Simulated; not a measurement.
# SiO2 (P3_221): O_i (6-fold void), q = −1

Wanted: the geometry of O_i (6-fold void) at charge −1 in SiO2 (P3_221), and the states that it brings. We take a cell of 72 host atoms with 1 O put in.

Calculated with an electronic-structure code; plane-wave PAW DFT, PBEsol, HSE06 and PBE0; relaxation and single points of a defect supercell at fixed charge in a uniform background.

### 1. The starting structure

The cell holds 73 atoms: 24 Si and 49 O. Cell: a = 9.896 Å, b = 9.896 Å, c = 10.882 Å, α = 90.0°, β = 90.0°, γ = 120.0°. It derives from SiO2 (space group P3_221). Nearest the centre at fractional (0.463, 0.174, 0.405): O73 at 0.00 Å, O9 at 2.18 Å, Si3 at 2.19 Å, O17 at 2.19 Å, O40 at 2.19 Å, O23 at 2.19 Å, O7 at 2.37 Å, O43 at 2.63 Å. The cell carries charge −1.

As a file:

```xyz
73
Lattice="9.8965 0.0000 0.0000 -4.9482 8.5706 0.0000 0.0000 0.0000 10.8825" Properties=species:S:1:pos:R:3 pbc="T T T"
Si   -1.1635    2.0152    1.8137
Si    1.3106    2.2701    0.0000
Si    2.3270    0.0000    3.6275
O    -1.0939    3.1405    2.9817
O     0.7926    3.6624    4.7954
O     0.3013    1.7677    1.1679
O     1.3802    1.1448    4.2733
O     2.7754    2.5176    0.6458
O     3.2668    0.6229    2.4595
Si   -1.1635    2.0152    7.2550
Si    1.3106    2.2701    5.4412
Si    2.3270    0.0000    9.0687
O    -1.0939    3.1405    8.4229
O     0.7926    3.6624   10.2367
O     0.3013    1.7677    6.6092
O     1.3802    1.1448    9.7145
O     2.7754    2.5176    6.0870
O     3.2668    0.6229    7.9008
Si   -3.6376    6.3005    1.8137
Si   -1.1635    6.5554    0.0000
Si   -0.1471    4.2853    3.6275
O    -3.5680    7.4258    2.9817
O    -1.6815    7.9477    4.7954
O    -2.1728    6.0530    1.1679
O    -1.0939    5.4301    4.2733
O     0.3013    6.8029    0.6458
O     0.7926    4.9082    2.4595
Si   -3.6376    6.3005    7.2550
Si   -1.1635    6.5554    5.4412
Si   -0.1471    4.2853    9.0687
O    -3.5680    7.4258    8.4229
O    -1.6815    7.9477   10.2367
O    -2.1728    6.0530    6.6092
O    -1.0939    5.4301    9.7145
O     0.3013    6.8029    6.0870
O     0.7926    4.9082    7.9008
Si    3.7848    2.0152    1.8137
Si    6.2589    2.2701    0.0000
Si    7.2752    0.0000    3.6275
O     3.8543    3.1405    2.9817
O     5.7409    3.6624    4.7954
O     5.2495    1.7677    1.1679
O     6.3284    1.1448    4.2733
O     7.7236    2.5176    0.6458
O     8.2150    0.6229    2.4595
Si    3.7848    2.0152    7.2550
Si    6.2589    2.2701    5.4412
Si    7.2752    0.0000    9.0687
O     3.8543    3.1405    8.4229
O     5.7409    3.6624   10.2367
O     5.2495    1.7677    6.6092
O     6.3284    1.1448    9.7145
O     7.7236    2.5176    6.0870
O     8.2150    0.6229    7.9008
Si    1.3106    6.3005    1.8137
Si    3.7848    6.5554    0.0000
Si    4.8011    4.2853    3.6275
O     1.3802    7.4258    2.9817
O     3.2668    7.9477    4.7954
O     2.7754    6.0530    1.1679
O     3.8543    5.4301    4.2733
O     5.2495    6.8029    0.6458
O     5.7409    4.9082    2.4595
Si    1.3106    6.3005    7.2550
Si    3.7848    6.5554    5.4412
Si    4.8011    4.2853    9.0687
O     1.3802    7.4258    8.4229
O     3.2668    7.9477   10.2367
O     2.7754    6.0530    6.6092
O     3.8543    5.4301    9.7145
O     5.2495    6.8029    6.0870
O     5.7409    4.9082    7.9008
O     3.7237    1.4855    4.4089
```

Screening for the image-charge correction: ε∞ = (2.49, 2.49, 2.52), ε0 = (4.63, 4.63, 4.85), from a response run on this crystal (DFPT, PBEsol) at that run's own cell.

The cell's shortest repeat is 9.9 Å.

Spin is on, and the cell's moment is fixed at 1 μB.

### 2. Relaxing the atoms, PBEsol

Each atom starts 0.05 Å or so off its site in a random direction. Forces are taken at one point at (¼, ¼, ¼). The cell holds 1 electron more than the neutral one, with a uniform background that keeps it neutral on the whole. The electron count is odd, so at least one spin is unpaired; this run locks the moment at 1 μB.

Input file qm1_M1.relax/input.yaml:

```yaml
crystal:
  lattice:
    - [4.94823701, 0.0, 0.0]
    - [-2.4741185, 4.28529895, 0.0]
    - [0.0, 0.0, 5.44124108]
  atoms:
    - { symbol: Si, position: [0.0, 0.470263, 0.333333] }
    - { symbol: Si, position: [0.529737, 0.529737, 0.0] }
    - { symbol: Si, position: [0.470263, 0.0, 0.666667] }
    - { symbol: O, position: [0.145358, 0.732865, 0.547981] }
    - { symbol: O, position: [0.587508, 0.854642, 0.881314] }
    - { symbol: O, position: [0.267135, 0.412492, 0.214648] }
    - { symbol: O, position: [0.412492, 0.267135, 0.785352] }
    - { symbol: O, position: [0.854642, 0.587508, 0.118686] }
    - { symbol: O, position: [0.732865, 0.145358, 0.452019] }
  supercell: [2, 2, 2]
  defects:
    - { interstitial: { symbol: O, position: [0.462931, 0.173328, 0.405135] } }
total_charge: -1
basis:
  ecutwfc: 420
  xc_grid: 2
hamiltonian:
  xc: pbesol
  pseudopotentials: { kind: paw, paw: { folder: soft_1 }, xc_functional: pbe }
kpoints:
  mp_grid: { grid: [1, 1, 1], shift: [0.25, 0.25, 0.25] }
magnetization:
  spin_polarized: true
  initial_magnetization: 1
  spin_locking: { lock_magnetization: hard }
scf:
  occupations: { method: fixed }
  max_iter: 80
output:
  forces: true
  charged_corrections:
    epsilon: [2.49, 2.49, 2.52]
    static_epsilon: [4.63, 4.63, 4.85]
    defect_position: [0.463281, 0.173531, 0.405135]
relax:
  f_tol: 0.02
  max_steps: 60
  random_displacement: { amplitude: 0.05, seed: 2744 }
checkpoint:
  write: "../qm1_M1.relax.run"
  compress: false
  write_wavefunctions: true
  write_every: 100000
```

The run is started by

```
$ dft run input.yaml --threads 8 --pin off --max-ram 18841MiB --backend cpu --events-out ev --progress --plain --runs-dir out
```

Numbers of over 12 decimals in the logs are rounded to 6 here.

What it wrote:

```text
[... repeated set-up lines and file paths are left out, and long positions are rounded to six places ...]
Engine: dft, aarch64-unknown-linux-gnu
Pseudopotentials: kind: paw
Pseudopotential: Si, paw, valence charge 4, recommended cutoff 420 eV (normal), soft_1/Si.paw
Pseudopotential: O, paw, valence charge 6, recommended cutoff 420 eV (normal), soft_1/O.paw
Functional definition: PBEsol
  exchange = pbesol_x
  correlation = pbesol_c
Crystal: 73 atoms, lattice volume = 923.038 Å³
Basis set: ecut = 420 eV, 18049 PW (Γ), exchange–correlation on 144×144×150 points (8 copies of the dense FFT grid, shifted against one another)
Bands: 269, of which v1, the nominal top of the filled ones, is band 196 counted from 1 (195 counted from 0)
Symmetry: 1 space group operations
k-points: 1
Non-local potential: Si, projectors of the file, l = 0: 2, l = 1: 2, l = 2: 1
Non-local potential: O, projectors of the file, l = 0: 2, l = 1: 2, l = 2: 1
PAW form: soft (Blöchl's): semilocal exchange-correlation on the pseudo side does not see the compensation charge
PAW frozen core: Si, regenerated for the run's functional, and the local potential with it (the file was generated under x = pbe(κ = 0.804, μ = 0.219515), c = pbe(β = 0.066725))
PAW frozen core: O, regenerated for the run's functional, and the local potential with it (the file was generated under x = pbe(κ = 0.804, μ = 0.219515), c = pbe(β = 0.066725))
PAW one-centre angular grid: Si, 110 points (default); XC on 64 Gauss nodes
PAW one-centre angular grid: O, 110 points (default); XC on 64 Gauss nodes
Initial density: superposition of atomic densities (chi_scale 0.1, normalization cell, long waves kept (reshape's long-wave potential 0.18 eV rms))
Starting moments: Σ|m| = 1 μB on 73 of 73 sites
Initial wavefunctions: pseudopotential atomic-orbital guess
Functional: x = pbesol(κ = 0.804, μ = 0.123457), c = pbesol(β = 0.046)
SCF iter   1: F=—  HF=-42496.352054 eV  |F-HF|=—  |Δ(HF+E_count)|=         —  Δρ=6.12e-2 (↑5.99e-2 ↓6.12e-2)  dr2=1.19e2  dr2_m=1.05e0  M=1.000 μB ∫|m|=1.050 μB  β_m=0.30  ethr=3.10e-3  ⟨swp⟩=5.0  Hψ=1750  notcnv=0  defer=138
preconditioner: auto → Resta (q_TF=auto, 2.364 Å⁻¹)  ε∞=2.9  [insulator: Δε(μ)=0.075 eV  Ē_g=17.676 eV  n_scr=212 (ndim 8)  ℏωp=24.2 eV  f_vac=0.007  ε∞_Penn≈2.9]
spin=Collinear: Resta preconditioning applied to the charge; magnetization (m = ρ↑ − ρ↓) channel mixes plain (no charge-response kernel on spin).
SCF iter   2: F=—  HF=-42469.917077 eV  |F-HF|=—  |Δ(HF+E_count)|=    2.64e1  Δρ=3.00e-2 (↑2.87e-2 ↓3.00e-2)  dr2=2.70e1  dr2_m=5.32e-1  M=1.000 μB ∫|m|=1.047 μB  β_m=0.42  ethr=3.10e-3  ⟨swp⟩=3.0  Hψ=957  notcnv=0  defer=143
SCF iter   3: F=—  HF=-42464.210487 eV  |F-HF|=—  |Δ(HF+E_count)|=    5.71e0  Δρ=1.29e-2 (↑1.23e-2 ↓1.29e-2)  dr2=2.61e0  dr2_m=1.12e-1  M=1.000 μB ∫|m|=1.066 μB  β_m=0.67  ethr=3.10e-3  ⟨swp⟩=3.0  Hψ=801  notcnv=0  defer=143
SCF iter   4: F=—  HF=-42464.195251 eV  |F-HF|=—  |Δ(HF+E_count)|=   1.52e-2  Δρ=2.03e-3 (↑2.03e-3 ↓1.51e-3)  dr2=1.04e-1  dr2_m=2.21e-3  M=1.000 μB ∫|m|=1.098 μB  β_m=0.64  ethr=6.67e-4  ⟨swp⟩=2.5  Hψ=908  notcnv=0  defer=139
SCF iter   5: F=—  HF=-42464.212228 eV  |F-HF|=—  |Δ(HF+E_count)|=   1.70e-2  Δρ=9.81e-4 (↑6.44e-4 ↓9.81e-4)  dr2=2.01e-2  dr2_m=8.02e-4  M=1.000 μB ∫|m|=1.107 μB  β_m=0.71  ethr=2.67e-5  ⟨swp⟩=3.5  Hψ=708  notcnv=0  defer=143
SCF iter   6: F=—  HF=-42464.229195 eV  |F-HF|=—  |Δ(HF+E_count)|=   1.70e-2  Δρ=4.59e-4 (↑3.16e-4 ↓4.59e-4)  dr2=3.19e-3  dr2_m=3.66e-4  M=1.000 μB ∫|m|=1.106 μB  β_m=0.86  ethr=5.13e-6  ⟨swp⟩=3.0  Hψ=861  notcnv=0  defer=143
SCF iter   7: F=—  HF=-42464.232843 eV  |F-HF|=—  |Δ(HF+E_count)|=   3.65e-3  Δρ=4.18e-4 (↑2.14e-4 ↓4.18e-4)  dr2=1.55e-3  dr2_m=3.18e-4  M=1.000 μB ∫|m|=1.107 μB  β_m=0.81  ethr=8.15e-7  ⟨swp⟩=3.0  Hψ=777  notcnv=0  defer=143
SCF iter   8: F=—  HF=-42464.232981 eV  |F-HF|=—  |Δ(HF+E_count)|=   1.38e-4  Δρ=3.14e-4 (↑5.53e-5 ↓3.14e-4)  dr2=3.06e-4  dr2_m=2.45e-4  M=1.000 μB ∫|m|=1.107 μB  β_m=0.90  ethr=3.95e-7  ⟨swp⟩=2.0  Hψ=773  notcnv=0  defer=143
SCF iter   9: F=—  HF=-42464.233288 eV  |F-HF|=—  |Δ(HF+E_count)|=   3.06e-4  Δρ=2.55e-4 (↑3.93e-5 ↓2.55e-4)  dr2=1.96e-4  dr2_m=1.64e-4  M=1.000 μB ∫|m|=1.107 μB  β_m=0.95  ethr=7.82e-8  ⟨swp⟩=3.0  Hψ=891  notcnv=0  defer=143
SCF iter  10: F=—  HF=-42464.233776 eV  |F-HF|=—  |Δ(HF+E_count)|=   4.89e-4  Δρ=1.49e-4 (↑9.99e-5 ↓1.49e-4)  dr2=2.77e-4  dr2_m=3.19e-5  M=1.000 μB ∫|m|=1.108 μB  β_m=0.85  ethr=5.01e-8  ⟨swp⟩=4.0  Hψ=1046  notcnv=0  defer=143
SCF iter  11: F=—  HF=-42464.233781 eV  |F-HF|=—  |Δ(HF+E_count)|=   4.34e-6  Δρ=1.04e-4 (↑2.95e-5 ↓1.04e-4)  dr2=5.19e-5  dr2_m=2.39e-5  M=1.000 μB ∫|m|=1.108 μB  β_m=0.92  ethr=5.01e-8  ⟨swp⟩=3.0  Hψ=939  notcnv=0  defer=143
SCF iter  12: F=—  HF=-42464.233831 eV  |F-HF|=—  |Δ(HF+E_count)|=   4.99e-5  Δρ=3.51e-5 (↑2.46e-5 ↓3.51e-5)  dr2=1.50e-5  dr2_m=1.32e-6  M=1.000 μB ∫|m|=1.108 μB  β_m=0.85  ethr=1.33e-8  ⟨swp⟩=2.5  Hψ=790  notcnv=0  defer=143
SCF iter  13: F=-42464.233831 eV  HF=-42464.233833 eV  |F-HF|=1.51e-6  |Δ(HF+E_count)|=   2.06e-6  Δρ=1.69e-5 (↑9.28e-6 ↓1.69e-5)  dr2=2.64e-6  dr2_m=3.22e-7  M=1.000 μB ∫|m|=1.108 μB  ethr=2.56e-9  ⟨swp⟩=5.5  Hψ=1628  notcnv=0
SCF 1 converged in 13 iterations: F = -42464.233831 eV  dr2 = 2.64e-6
  greatest PAW one-centre occupation: 0.885 electrons in one spin orbital (limit 2), on the O atom at site 72 (counted from 0), in its partial waves of l = 0
relax step   1: F+E_penalty+E_count = -42464.23383105 eV  Δ(F+E_penalty+E_count) = +0.000e0 eV  max|allowed force component| = 4.626e0 eV/Å  Δτ_max = 0.0000 Å  (13 SCF iters, dr2 threshold 1.00e-5 eV, accepted)
[... the SCF cycles and remarks between the steps are left out from here to the last step ...]
relax step   2: F+E_penalty+E_count = -42467.16312429 eV  Δ(F+E_penalty+E_count) = -2.929e0 eV  max|allowed force component| = 3.758e0 eV/Å  Δτ_max = 0.1403 Å  (8 SCF iters, dr2 threshold 1.00e-4 eV, accepted)
relax step   3: F+E_penalty+E_count = -42469.25724288 eV  Δ(F+E_penalty+E_count) = -2.094e0 eV  max|allowed force component| = 2.114e0 eV/Å  Δτ_max = 0.2000 Å  (7 SCF iters, dr2 threshold 1.00e-4 eV, accepted)
relax step   4: F+E_penalty+E_count = -42469.91817194 eV  Δ(F+E_penalty+E_count) = -6.609e-1 eV  max|allowed force component| = 3.832e-1 eV/Å  Δτ_max = 0.2000 Å  (8 SCF iters, dr2 threshold 1.00e-4 eV, accepted)
relax step   5: F+E_penalty+E_count = -42469.95607168 eV  Δ(F+E_penalty+E_count) = -3.790e-2 eV  max|allowed force component| = 6.976e-1 eV/Å  Δτ_max = 0.1526 Å  (8 SCF iters, dr2 threshold 9.18e-6 eV, accepted)
[...]
relax step  17: F+E_penalty+E_count = -42470.59813323 eV  Δ(F+E_penalty+E_count) = -9.262e-2 eV  max|allowed force component| = 2.325e-1 eV/Å  Δτ_max = 0.2000 Å  (7 SCF iters, dr2 threshold 1.00e-4 eV, accepted)
relax step  18: F+E_penalty+E_count = -42470.60939229 eV  Δ(F+E_penalty+E_count) = -1.126e-2 eV  max|allowed force component| = 2.094e-1 eV/Å  Δτ_max = 0.0676 Å  (7 SCF iters, dr2 threshold 1.01e-5 eV, accepted)
relax step  19: F+E_penalty+E_count = -42470.58700284 eV  Δ(F+E_penalty+E_count) = +2.239e-2 eV  max|allowed force component| = 3.891e-1 eV/Å  Δτ_max = 0.1385 Å  (7 SCF iters, dr2 threshold 8.18e-6 eV, rejected (line search))
relax step  20: F+E_penalty+E_count = -42470.61307962 eV  Δ(F+E_penalty+E_count) = -3.687e-3 eV  max|allowed force component| = 7.221e-2 eV/Å  Δτ_max = 0.0358 Å  (10 SCF iters, accepted)
relax step  21: F+E_penalty+E_count = -42470.61476182 eV  Δ(F+E_penalty+E_count) = -1.682e-3 eV  max|allowed force component| = 3.141e-2 eV/Å  Δτ_max = 0.0177 Å  (7 SCF iters, dr2 threshold 6.20e-7 eV, accepted)
SCF iter   1: F=—  HF=-42470.616153 eV  |F-HF|=—  |Δ(HF+E_count)|=         —  Δρ=3.38e-4 (↑2.48e-4 ↓3.38e-4)  dr2=1.22e-3  dr2_m=2.31e-4  M=1.000 μB ∫|m|=1.102 μB  β_m=0.30  ethr=3.35e-6  ⟨swp⟩=5.0  Hψ=1071  notcnv=0  defer=143
SCF iter   2: F=—  HF=-42470.616026 eV  |F-HF|=—  |Δ(HF+E_count)|=   1.26e-4  Δρ=2.38e-4 (↑1.83e-4 ↓2.38e-4)  dr2=6.42e-4  dr2_m=1.20e-4  M=1.000 μB ∫|m|=1.102 μB  β_m=0.65  ethr=3.13e-7  ⟨swp⟩=2.0  Hψ=849  notcnv=0  defer=143
SCF iter   3: F=—  HF=-42470.616014 eV  |F-HF|=—  |Δ(HF+E_count)|=   1.23e-5  Δρ=1.40e-4 (↑7.09e-5 ↓1.40e-4)  dr2=3.37e-4  dr2_m=1.81e-5  M=1.000 μB ∫|m|=1.102 μB  β_m=0.51  ethr=1.64e-7  ⟨swp⟩=2.0  Hψ=747  notcnv=0  defer=138
SCF iter   4: F=—  HF=-42470.615962 eV  |F-HF|=—  |Δ(HF+E_count)|=   5.19e-5  Δρ=2.51e-5 (↑2.34e-5 ↓2.51e-5)  dr2=1.12e-5  dr2_m=4.10e-7  M=1.000 μB ∫|m|=1.102 μB  β_m=0.73  ethr=8.62e-8  ⟨swp⟩=2.5  Hψ=702  notcnv=0  defer=138
SCF iter   5: F=—  HF=-42470.614938 eV  |F-HF|=—  |Δ(HF+E_count)|=   1.02e-3  Δρ=1.49e-5 (↑1.17e-5 ↓1.49e-5)  dr2=4.33e-6  dr2_m=1.90e-7  M=1.000 μB ∫|m|=1.102 μB  β_m=0.66  ethr=2.87e-9  ⟨swp⟩=2.5  Hψ=781  notcnv=0  defer=138
SCF iter   6: F=—  HF=-42470.614938 eV  |F-HF|=—  |Δ(HF+E_count)|=   4.99e-7  Δρ=3.59e-6 (↑3.59e-6 ↓3.46e-6)  dr2=3.78e-7  dr2_m=6.40e-9  M=1.000 μB ∫|m|=1.102 μB  β_m=0.68  ethr=1.11e-9  ⟨swp⟩=2.0  Hψ=697  notcnv=0  defer=138
SCF iter   7: F=-42470.614938 eV  HF=-42470.614938 eV  |F-HF|=1.04e-8  |Δ(HF+E_count)|=   2.81e-8  Δρ=1.24e-6 (↑1.14e-6 ↓1.24e-6)  dr2=3.71e-8  dr2_m=1.60e-9  M=1.000 μB ∫|m|=1.102 μB  ethr=2.56e-11  ⟨swp⟩=4.0  Hψ=1615  notcnv=0
SCF 22 converged in 7 iterations: F = -42470.614938 eV  dr2 = 3.71e-8
relax step  22: F+E_penalty+E_count = -42470.61493763 eV  Δ(F+E_penalty+E_count) = -1.758e-4 eV  max|allowed force component| = 1.923e-2 eV/Å  Δτ_max = 0.0068 Å  (7 SCF iters, accepted)
NSCF: frozen V_eff on 1 k-points
the band table was solved once a step of the walk had ended and its energy, with any forces and stress, was formed, with the checks that follow a solve (2919 applications of the Hamiltonian). They found nothing against the state; [...]
SCF converged after 7 iterations
Stability checked in part: among states of this total moment the steps that led to this state did not find it unstable. No probe was made; neither looks for a lower state of another moment (fixed_total_moment; see scf.lower_state_search)
Magnetization: 1.0000 μB (196.0000 up, 195.0000 down)
Absolute magnetization: 1.1028 μB (∫|ρ↑−ρ↓|, with the PAW one-centre terms)
Spin contamination: 0.0031 ħ² per cell (⟨S²⟩ above its minimum at these occupations)
Per-site moments (μB) at R_I (Å): [(0.000184065, 0.662867), (-0.00015631, 0.663927), (-0.00240814, 0.683172), [... 70 left out ...]
Free energy (F): -42470.614938 eV
Harris-Foulkes:  -42470.614938 eV  (|F-HF|=1.04e-8)
Internal energy: -42470.614938 eV  (E = F + TS)
E sigma→0 (E₀):  -42470.614938 eV
Fermi energy:    3.319600 (↑ 3.319600, ↓ 3.038953) eV
--- Per-component energies (eV) ---
  E_band       = -1705.556145
  E_kinetic    = 9474.682558
  E_local      = -23808.326723  (includes V_loc(G=0)·N_el)
  E_nonlocal   = 3114.450152
  E_hartree    = 8689.410357
  E_xc         = -4839.372783
  E_vxc        = -5635.823855  (∫ρ·V_xc dr)
  E_paw        = -19692.096272  (= ΣΔE_a)
  E_vpaw       = -2229.400105  (= ΣTr[D̂ρ^β])
  E_aug_tail   = 0.040747  (compensation charges beyond the density's cutoff)
  E_ewald      = -15411.889538
  E_core_change = 2.486565  (= ΣΔE_core)
  E_smearing   = -0.000000  (= −TS)
  E_closure    = -0.000000  (closes the sum)
  E_deformation_potential = -11.774479  (in the stress; not in F)
  Σ components = -42470.614938   (vs F -42470.614938, Δ=0.00e0)
--- Forces (eV/Å), atoms counted from 1 ---
  atom   1  Si     0.00129689     0.00163461    -0.00446257
  atom   2  Si     0.00409723     0.00675668    -0.00761502
  atom   3  Si    -0.01315864    -0.00799579    -0.00659830
  [... 3 atoms left out ...]
  atom   7  O     -0.00002390    -0.00592109    -0.00052930
  [... 1 atom left out ...]
  atom   9  O      0.01352963     0.00455874     0.01923152
  [... 7 atoms left out ...]
  atom  17  O     -0.00281476    -0.00030825    -0.00210850
  [... 5 atoms left out ...]
  atom  23  O     -0.00397564     0.00313541    -0.00392333
  [... 13 atoms left out ...]
  atom  37  Si    -0.01167375     0.00196921    -0.01910656
  [... 2 atoms left out ...]
  atom  40  O      0.00014656    -0.00126646    -0.00025677
  [... 2 atoms left out ...]
  atom  43  O      0.00375711    -0.00252934    -0.00114510
  [... 7 atoms left out ...]
  atom  51  O      0.00364322     0.00081030    -0.00102374
  [... 21 atoms left out ...]
  atom  73  O      0.01586897    -0.00268229     0.00159547
  max |Σ_I F_I| component: 5.80e-5 eV/Å
--- Charged-cell corrections in eV (Makov–Payne, q = -1.000 e, ε = [4.630, 4.630, 4.850]) ---
  F (periodic)     = -42470.614938  (uncorrected; the corrections below are reported, never added to it)
  E_corr1          = +0.446651  (monopole, q²α_M/2ε̄L, of the cell on which ε is isotropic)
  F Makov-Payne    = -42470.168286  (F + E_corr1; no measured alignment; for a localised charge, not one spread in a band: unchecked)
  no potential alignment in this run, which stands beside a crystal: run the host's input off dft write-host-input, and read the two finished runs by dft place-levels (neither reads a slab, a wire or a sheet, whose cell leaves a vacuum)
--- Band table (eV) ---
  k-point 0 ↑: bands = ["-16.8070", "-16.6781", "-16.6393", "-16.5797", [... 261 left out ...] "14.1403", "14.1936", "14.2254", "14.2595"]
  k-point 0 ↓: bands = ["-16.7978", "-16.6770", "-16.6083", "-16.5778", [... 261 left out ...] "14.1475", "14.1993", "14.2354", "14.2681"]
--- Relaxed structure (22 steps of the walk, 21 accepted, 0 SCFs on fresh bases) ---
  F+E_penalty+E_count = -42470.61493763 eV   max|allowed force component| = 1.923e-2 eV/Å
  atoms:
    - { symbol: Si, position: [0.003056, 0.243762, 0.168284] }
    - { symbol: Si, position: [0.279371, 0.276065, 0.000526] }
    - { symbol: Si, position: [0.247321, 0.004283, 0.331058] }
    [... 3 atoms left out ...]
    - { symbol: O, position: [0.208789, 0.134648, 0.392083] }
    [... 1 atom left out ...]
    - { symbol: O, position: [0.283109, 0.084359, 0.176978] }
    [... 7 atoms left out ...]
    - { symbol: O, position: [0.425797, 0.296348, 0.562138] }
    [... 5 atoms left out ...]
    - { symbol: O, position: [0.269599, 0.925112, 0.461713] }
    [... 13 atoms left out ...]
    - { symbol: Si, position: [0.477959, 0.218034, 0.172886] }
    [... 2 atoms left out ...]
    - { symbol: O, position: [0.563065, 0.366310, 0.271069] }
    [... 2 atoms left out ...]
    - { symbol: O, position: [0.717583, 0.130659, 0.398837] }
    [... 7 atoms left out ...]
    - { symbol: O, position: [0.632697, 0.207791, 0.606994] }
    [... 21 atoms left out ...]
    - { symbol: O, position: [0.436184, 0.069367, 0.289001] }
```

It took 4.7 min on 8 threads of Arm Neoverse V2, shared host; peak memory 2.7 GiB; 35 min of CPU time.

The steps of the relaxation:

```csv
step,energy less that of the first step (eV),largest force component (eV/Å)
1,0.0000,4.6262
2,-2.9293,3.7584
3,-5.0234,2.1144
4,-5.6843,0.3832
5,-5.7222,0.6976
6,-5.7632,0.2414
7,-5.8200,0.3135
8,-5.8476,0.2192
9,-5.9115,0.2439
10,-5.9330,0.2243
11,-5.9983,0.2109
12,-6.0451,0.2465
13,-6.0955,0.1726
14,-6.1338,0.2405
15,-6.1937,0.4632
16,-6.2717,0.5384
17,-6.3643,0.2325
18,-6.3756,0.2094
19,-6.3532,0.3891
20,-6.3792,0.0722
21,-6.3809,0.0314
22,-6.3811,0.0192
```

Relaxation step 19 was tried and not accepted.

The atoms that moved most (Å, from the sites as typed, ahead of the random displacement, the mean shift of all atoms taken out):

| atom | dx | dy | dz | length |
| --- | --- | --- | --- | --- |
| O73 | 0.251 | -0.888 | -1.264 | 1.565 |
| O9 | -0.881 | 0.103 | -0.534 | 1.035 |
| O23 | -0.227 | -0.016 | 0.229 | 0.323 |
| O22 | 0.150 | -0.141 | 0.143 | 0.251 |
| O6 | -0.051 | 0.224 | -0.072 | 0.241 |
| Si37 | -0.132 | -0.144 | 0.067 | 0.207 |
| O8 | 0.080 | 0.172 | -0.033 | 0.193 |
| O42 | -0.127 | -0.127 | -0.015 | 0.180 |

The largest force component ends at 0.0192 eV/Å, within the tolerance of 0.02 eV/Å. The energy fell by 6.38 eV, counted from the randomly displaced start.

Neighbours of O73 at the end:

```csv
atom,distance (Å)
Si3,1.707
Si37,1.823
O9,2.007
O23,2.436
O42,2.525
O40,2.561
O43,2.804
O7,2.863
```

Among the atoms that came to bonding distance: Si3–O73 1.71 Å (from 2.18); Si37–O73 1.82 Å (from 2.65).

[end of part 1 of 3]

[Logs are printed without paths, hosts, clocks, repeated set-up lines and the standing remarks that a program may print on its own settings, such as how far it seeks lower states.]

[Hosts, paths, dates, database ids (printed as entryN), source tags and the programs' standing remarks are cut or masked in the printed files.]

[A defect's name tells the site on which it was built; relaxed atoms can leave that site.]

[For some hosts the program warned that the k-mesh of the response run may be too coarse for force constants and the static dielectric constant; such warnings are not shown here.]
